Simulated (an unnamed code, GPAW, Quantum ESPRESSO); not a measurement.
# Bands by layer and vacuum level of monolayer TlBr, part 8 of 9

How far below the vacuum do the levels of monolayer TlBr lie, and where along the normal do they sit? Spin–orbit coupling is left out of the bands unless a step names it.

unnamed code, Quantum ESPRESSO 7.5 and GPAW 26.7.0; DFT, LDA, plane-wave PAW, default files, scalar-relativistic (the session's first sound run).

So far. Step 4 (Layer-resolved bands, DOS and potential): The largest force component on a free atom is 0.055 eV/Å, a little over the usual target of 0.03 eV/Å.

### Step 10. The same cell in GPAW

This step: DFT, LDA, PAW datasets of GPAW, plane waves, scalar-relativistic (GPAW 26.7.0).

GPAW, with its own PAW datasets and plane waves, is a further check on the main run's cell.

Input file run.py:

```python
import json
import numpy as np
from ase import Atoms
from ase.parallel import paropen
from gpaw import GPAW, PW, FermiDirac, Mixer, MixerDif, setup_paths

atoms = Atoms(['Tl', 'Br', 'Br', 'Tl'],
              cell=[[4.367087, 0.0, 0.0], [0.0, 4.340714, 0.0], [0.0, 0.0, 18.457949]],
              scaled_positions=[[0.25, 0.0, 0.597191], [0.75, 0.5, 0.564665], [0.25, -0.0, 0.435335], [0.75, 0.5, 0.402809]],
              pbc=(True, True, True))
params = dict(mode=PW(420),
              xc='LDA',
              kpts={'size': (6, 6, 1), 'gamma': True},
              occupations=FermiDirac(0.02),
              nbands=-9,
              maxiter=200,
              txt='gs.txt',
              mixer=Mixer(0.05, 8, 80))
atoms.calc = calc = GPAW(**params)
atoms.get_potential_energy()
ef = calc.get_fermi_level()
nk, ns = len(calc.get_ibz_k_points()), calc.get_number_of_spins()
out = dict(free=atoms.get_potential_energy(force_consistent=True), ef=ef, nel=calc.get_number_of_electrons(), cell=atoms.cell[:], frac=atoms.get_scaled_positions(wrap=False),
           eig=[[calc.get_eigenvalues(k, s) for k in range(nk)] for s in range(ns)], forces=atoms.get_forces(apply_constraint=False))
out['v'] = calc.get_electrostatic_potential().mean(axis=(0, 1))
out['site_potential'] = calc.get_atomic_electrostatic_potentials()
dos = calc.dos(shift_fermi_level=False)
e = ef + np.arange(-30, 12, 0.05)
out['e'], out['dos'] = e - ef, dos.raw_dos(e, width=0.12)
kpts = [[0.5, 0.0, 0.0], [0.458333, 0.0, 0.0], [0.416667, 0.0, 0.0], [0.375, 0.0, 0.0], ..., [0.5, 0.041667, 0.0]]  # list cut here
bands = calc.fixed_density(kpts=kpts, symmetry='off', txt='bands.txt', convergence={'bands': -2})
out['band_e'] = [[bands.get_eigenvalues(k, s) for k in range(len(kpts))] for s in range(ns)]
bands.write('bands.gpw', mode='all')
with paropen('out.json', 'w') as f:
    json.dump(out, f, default=lambda a: a.tolist())
```

Run with:

```bash
$ OMP_NUM_THREADS=1 mpirun -n 8 gpaw python run.py > run.log
```

Numbers of over 12 decimals in the logs are rounded to 6 here.

The program printed:

```text
__  _  _
 | _ |_)|_||  |
 |__||  | ||/\| - 26.7.0

units:  Angstrom and eV
cores:  8
OpenMP: True

Versions:

Paths:

Git-hashes:

OMP_NUM_THREADS: 1

Environment variables:
  GPAW_CPUPY:          False
  GPAW_DEBUG:          False
  GPAW_MPI_BACKEND:    cgpaw
  GPAW_MPI_OPTIONS:    None
  GPAW_NO_C_EXTENSION: False
  GPAW_NO_GPU_MPI:     False
  GPAW_TRACE:          False
  GPAW_USE_GPUS:       False

Input parameters:
  mode=PW(ecut=420.0),
  kpts=MonkhorstPack(size=(6, 6, 1), gamma=True),
  maxiter=200,
  mixer=Pulay(name='pulay', nmaxold=8, beta=0.05, weight=80, sigma=0.015, g_ss=None),
  nbands=-9,
  occupations=Occupations(name='fermi-dirac', width=0.02, fixmagmom=False),
  xc=XC(name='LDA')

Diagonalizing LCAO Hamiltonian
Converting LCAO to pw mode
    .----------.
   /|          |
  / |          |
 *  |          |
 |  |          |
 |  |          |
 |  |          |
 |  |          |
 |  |          |
 |  |          |
 |  |          |
 |  |          |
 |  Tl     Br  |
 |  |          |
 |  |          |
 |  |      Tl  |
 |  Br         |
 |  |          |
 |  |          |
 |  |          |
 |  |          |
 |  |          |
 |  |          |
 |  .----------.
 | /          /
 |/          /
 *----------*

Atoms  # Å, Bohr magnetons
|   | symbol |        x |        y |         z |    initial magnetic moments |
|---|--------|----------|----------|-----------|-----------------------------|
| 0 |     Tl | 1.091772 | 0.000000 | 11.022921 | ( 0.0000,  0.0000,  0.0000) |
| 1 |     Br | 3.275315 | 2.170357 | 10.422558 | ( 0.0000,  0.0000,  0.0000) |
| 2 |     Br | 1.091772 | 0.000000 |  8.035391 | ( 0.0000,  0.0000,  0.0000) |
| 3 |     Tl | 3.275315 | 2.170357 |  7.435028 | ( 0.0000,  0.0000,  0.0000) |

Unit cell  # Å
| periodic |        x |        y |         z |   lengths |    angles |
|----------|----------|----------|-----------|-----------|-----------|
|      yes | 4.367087 | 0.000000 |  0.000000 |  4.367087 | 90.000000 |
|      yes | 0.000000 | 4.340714 |  0.000000 |  4.340714 | 90.000000 |
|      yes | 0.000000 | 0.000000 | 18.457949 | 18.457949 | 90.000000 |

Number of symmetries: 2
Symmetry operations  # r_c * U_cc + t_c -> r_c
|   | kind |            matrix            |
|---|------|------------------------------|
| 0 |  E   |  1, 0, 0,  0, 1, 0,  0, 0, 1 |
| 1 |  σ   |  1, 0, 0,  0,-1, 0,  0, 0, 1 |

BZ-sampling:
  Number of BZ points: 36
  Number of IBZ points: 16

  Monkhorst-Pack size: [6, 6, 1]
  Monkhorst-Pack shift: [0.083333, 0.083333, 0.0]

K-points  # in reciprocal-cell coordinates
|     |                                coordinates |     weight |
|-----|--------------------------------------------|------------|
|   0 | (  0.00000000,   0.00000000,   0.00000000) | 0.02777778 |
|   1 | (  0.00000000,   0.16666667,   0.00000000) | 0.05555556 |
|   2 | (  0.00000000,   0.33333333,   0.00000000) | 0.05555556 |
|   3 | (  0.00000000,   0.50000000,   0.00000000) | 0.02777778 |
|   4 | (  0.16666667,   0.00000000,   0.00000000) | 0.05555556 |
|   5 | (  0.16666667,   0.16666667,   0.00000000) | 0.11111111 |
|   6 | (  0.16666667,   0.33333333,   0.00000000) | 0.11111111 |
|   7 | (  0.16666667,   0.50000000,   0.00000000) | 0.05555556 |
|   8 | (  0.33333333,   0.00000000,   0.00000000) | 0.05555556 |
|   9 | (  0.33333333,   0.16666667,   0.00000000) | 0.11111111 |
| ... |                                            |            |
|  15 | (  0.50000000,   0.50000000,   0.00000000) | 0.02777778 |

Plane wave coefficients: 6862
Cutoff: 420.0 eV

Spin-components: 1 (collinear spins)
Bands:           29
Projectors:      22
Spin-degeneracy: 2
Datatype:        complex128

  Storage: CPU
  Wave functions: 50_906_368 bytes (6_363_296 per core)
  Projectors: 42_129_408 bytes (5_266_176 per core)

Parallelization:
  kpt:    8
  domain: 1
  band:   1

Density:
  Valence electrons: 40.0
  Components: 1
  Grid points: [21 21 90]
  Charge: 0.0  # |e|

Potential:
  Grid points: [21 21 90]

species:
  Tl:
    name:    Thallium
    Z:       81.0
    valence: 13
    core:    68
    charge:  0.0  # [|e|]
    file:    Tl.LDA.gz
    compensation charges:
      type: gauss
      rc: 0.38  # [Å]
      lmax: 2
    cutoffs:
      filter: 2.11  # [Å]
      core: 2.55  # [Å]
    projectors
    | kind |    occ | energy [eV] | rcut [Å] |
    |------|--------|-------------|----------|
    |   6s |  2.000 |      -9.777 |    1.212 |
    |   6p |  1.000 |      -2.584 |    1.270 |
    |   5d | 10.000 |     -15.654 |    1.191 |
    |    s |        |      17.435 |    1.212 |
    |    p |        |      24.627 |    1.270 |
    |    d |        |      11.557 |    1.191 |

    Using partial waves for Tl as LCAO basis

  Br:
    name:    Bromine
    Z:       35.0
    valence: 7
    core:    28
    charge:  0.0  # [|e|]
    file:    Br.LDA.gz
    compensation charges:
      type: gauss
      rc: 0.35  # [Å]
      lmax: 2
    cutoffs:
      filter: 1.98  # [Å]
      core: 2.38  # [Å]
    projectors
    | kind |    occ | energy [eV] | rcut [Å] |
    |------|--------|-------------|----------|
    |   4s |  2.000 |     -20.306 |    1.111 |
    |   4p |  5.000 |      -8.003 |    1.111 |
    |    s |        |       6.906 |    1.111 |
    |    p |        |      19.208 |    1.111 |
    |    d |        |       0.000 |    1.111 |

    Using partial waves for Br as LCAO basis

Reference energy: -1241120.763812  # eV

eigensolver:
  PPCG
  Converge bands: occupied
  niter=2

density mixing:
  Pulay-Mixer
  Linear mixing parameters: 0.05
  Old densities: 8
  Fourier metric: weight=80, sigma=0.015

occupation numbers:
  Fermi-Dirac:
    width: 0.0200  # eV

poisson solver:
  ecut: 3360.0  # eV

xc functional:
  name: None

convergence criteria:
- Maximum [total energy] change in last 3 cyles: 0.0005 eV / valence electron
- Maximum integral of absolute [dens]ity change: 0.0001 electrons / valence electron
- Maximum integral of absolute [eigenst]ate change: 4e-08 eV^2 / valence electron
maximum number of iterations: 200

SCF iterations
|iter     |      energy | eigst |  dens |
|---------|-------------|-------|-------|
|iter:   1|  -13.390374 | -0.68 |       |
|iter:   2|  -13.329742 | -2.35 | -1.43 |
|iter:   3|  -13.109791 | -2.20 | -1.47 |
|iter:   4|  -13.104166 | -3.64 | -1.75 |
|iter:   5|  -13.093003c| -2.91 | -1.79 |
|iter:   6|  -13.093878c| -3.85 | -2.19 |
|iter:   7|  -13.090217c| -3.91 | -2.40 |
|iter:   8|  -13.090638c| -4.69 | -2.93 |
|iter:   9|  -13.090162c| -4.75 | -2.87 |
|iter:  10|  -13.090244c| -5.36 | -3.63 |
|iter:  11|  -13.090156c| -5.48 | -3.29 |
|iter:  12|  -13.090156c| -7.13 | -4.29c|
|iter:  13|  -13.090156c| -7.62c| -4.53c|

Converged in 13 steps
Energy contributions relative to reference atoms: (reference = -1241120.763812)

Energy contributions:
  Kinetic:          27.590276
  Coulomb:         -27.566940
  Zero:              0.186941
  External:          0.000000
  Xc:              -13.300433
  Entropy:          -0.000000
  Spinorbit:         0.000000
  ----------------------------
  Free energy:     -13.090156
  Extrapolated:    -13.090156

dipole moment: (-0.000003, -35.293453, -0.000003)  # |e|*Ang

Fermi level: -1.368
Eigenvalues  # (at kpt = [0.000, 0.000, 0.000])
| band index |      eig [eV] | occ [0-2] |
|------------|---------------|-----------|
|          0 |       -16.521 |     2.000 |
|        ... |               |           |
|         12 |        -7.146 |     2.000 |
|         13 |        -6.148 |     2.000 |
|         14 |        -5.043 |     2.000 |
|         15 |        -4.665 |     2.000 |
|         16 |        -4.626 |     2.000 |
|         17 |        -3.902 |     2.000 |
|         18 |        -3.872 |     2.000 |
|         19 |        -2.575 |     2.000 |
|         20 |         0.456 |     0.000 |
|         21 |         1.759 |     0.000 |
|         22 |         3.056 |     0.000 |
|         23 |         3.526 |     0.000 |
|         24 |         3.718 |     0.000 |
|         25 |         3.923 |     0.000 |
|         26 |         3.951 |     0.000 |
|         27 |         4.449 |     0.000 |
|         28 |         4.720 |     0.000 |

Gap: 2.893 eV
Transition (v -> c):
  (s=0, k=12, n=19, [0.50, 0.00, 0.00]) -> (s=0, k=0, n=20, [0.00, 0.00, 0.00])
Direct/indirect transitions are different
Direct gap: 2.945 eV
Transition at: (s=0, k=3, n=19, [0.00, 0.50, 0.00])

Forces  # eV/Ang
|        x |       y |        z |
|----------|---------|----------|
| -0.00033 | 0.00000 |  0.03911 |  # Tl   0
|  0.00000 | 0.00000 |  0.05113 |  # Br   1
| -0.00000 | 0.00000 | -0.05128 |  # Br   2
|  0.00034 | 0.00000 | -0.03945 |  # Tl   3

```

This step gave:

```
free energy                                                         : -13.09 eV
Fermi energy                                                        : -1.368 eV
gap on the k-mesh                                                   : 2.893 eV
upper vacuum level less the lowest empty level (Kohn–Sham affinity) : 2.531 eV
gap on the path                                                     : 2.755 eV
```

A(k,E), total over k along the path and E. Zero: valence-band maximum.

Values in eV⁻¹, 12 rows by 16 columns, each cell a mean:
```
2.57 2.12 1.86 0.98 0.90 1.74 2.13 2.51 2.31 1.47 1.95 3.59 3.30 1.85 1.49 2.48
1.17 1.70 1.17 0.88 0.87 1.09 1.65 1.28 1.19 1.60 1.64 0.67 0.84 1.69 1.55 1.11
1.52 0.99 0.81 0.85 0.85 0.83 0.94 1.46 1.60 0.98 0.22 0.11 0.12 0.26 1.11 1.61
0.24 0.16 0.13 0.15 0.16 0.13 0.15 0.24 0.23 0.14 0.09 0.07 0.07 0.09 0.15 0.23
0.30 0.22 0.16 0.15 0.15 0.16 0.20 0.28 0.26 0.15 0.09 0.08 0.08 0.10 0.16 0.28
1.68 1.63 1.20 0.91 0.91 1.11 1.60 1.67 1.67 1.02 0.25 0.19 0.19 0.28 1.25 1.68
2.35 2.00 1.74 1.66 1.62 1.74 1.88 2.32 2.22 2.31 2.25 1.66 1.69 2.42 2.16 2.29
1.28 1.70 2.27 2.41 2.43 2.32 1.84 1.32 1.45 1.96 1.82 1.83 1.85 1.83 1.93 1.35
0.16 0.22 0.41 0.81 0.88 0.47 0.24 0.16 0.16 0.31 1.30 1.89 1.85 1.10 0.25 0.16
0.17 0.32 0.87 1.02 1.01 0.93 0.42 0.18 0.18 0.30 1.05 1.76 1.71 0.84 0.25 0.17
1.49 1.42 0.93 0.65 0.62 0.87 1.34 1.50 1.51 1.49 0.84 0.22 0.26 1.03 1.51 1.50
0.25 0.17 0.10 0.07 0.07 0.09 0.15 0.23 0.22 0.14 0.09 0.06 0.07 0.09 0.16 0.25
```
Columns: k along the path (Å⁻¹) from 0 to 2.89; rows upwards: E (eV) from -6.63 to 5.42.

Peaks of A(k,E) at the labelled points: for each region the eleven nearest the zero at most, each over 6 % of that point's highest, and the highest may be left out; weight and spread sum the levels within three half widths or 0.3 eV, so near peaks share levels. Peaks of the spectral function, the first 40 of 80 rows:

```
point  weight on  E (eV)  A (1/eV)  weight near the peak  rms spread of levels (eV)
    X      total   -5.33     3.209                     2                          0
    X      total   -1.63     3.877                     4                      0.205
    X      total   -1.27     3.909                     4                      0.205
    X      total    0.01     3.333                     2                          0
    X      total    2.97     3.299                     2                          0
    X      total    4.61     4.168                     4                      0.165
    X      total    4.87      4.16                     4                      0.165
    X        top   -5.33     1.338                 0.835                          0
    X        top   -1.63     1.288                 1.417                      0.204
    X        top   -1.25     1.484                 1.417                      0.204
    X        top    0.01     1.368                 0.824                          0
    X        top    2.97     1.446                 0.877                          0
    X        top    4.61     1.784                 1.726                      0.165
    X        top    4.87     1.817                 1.726                      0.165
    X     middle   -5.33     0.656                 0.407                          0
    X     middle   -1.65     1.436                  1.35                      0.203
    X     middle   -1.27     1.173                  1.35                      0.203
    X     middle    0.01     0.746                 0.441                          0
    X     middle    2.97     0.504                 0.302                          0
    X     middle    4.59     0.745                 0.679                      0.164
    X     middle    4.87     0.666                 0.679                      0.164
    Γ      total   -4.71     1.707                     1                          0
    Γ      total   -3.71     1.794                     1                          0
    Γ      total   -2.55     2.472                     3                      0.188
    Γ      total   -2.21     3.744                     3                      0.188
    Γ      total   -1.45     3.485                     2                      0.015
    Γ      total   -0.13     1.728                     1                          0
    Γ      total    2.89     1.683                     1                          0
    Γ      total    4.19      1.74                     1                          0
    Γ        top   -4.71     0.684                   0.4                          0
    Γ        top   -3.71     0.794                 0.452                          0
    Γ        top   -2.21      1.42                 1.076                      0.181
    Γ        top   -1.45     1.457                 0.845                      0.015
    Γ        top   -0.13      0.63                 0.362                          0
    Γ        top    2.89     0.704                 0.422                          0
    Γ        top    4.19     0.677                 0.398                          0
    Γ     middle   -4.71     0.393                 0.232                          0
    Γ     middle   -3.71      0.26                 0.126                          0
    Γ     middle   -2.57     0.871                 0.989                      0.196
    Γ     middle   -2.21     1.115                 0.989                      0.196
```

(Continued in part 9 of 9.)

[Logs are printed without paths, hosts, clocks, repeated set-up lines and the standing remarks that a program may print on its own settings, such as how far it seeks lower states.]

[Hosts, paths, dates, database ids (printed as entryN), source tags and the programs' standing remarks are cut or masked in the printed files.]

[Maps of the electrostatic potential energy from the unnamed code leave out the sawtooth potential of an applied field or a dipole correction, so their vacuum need not be flat; work functions include it.]
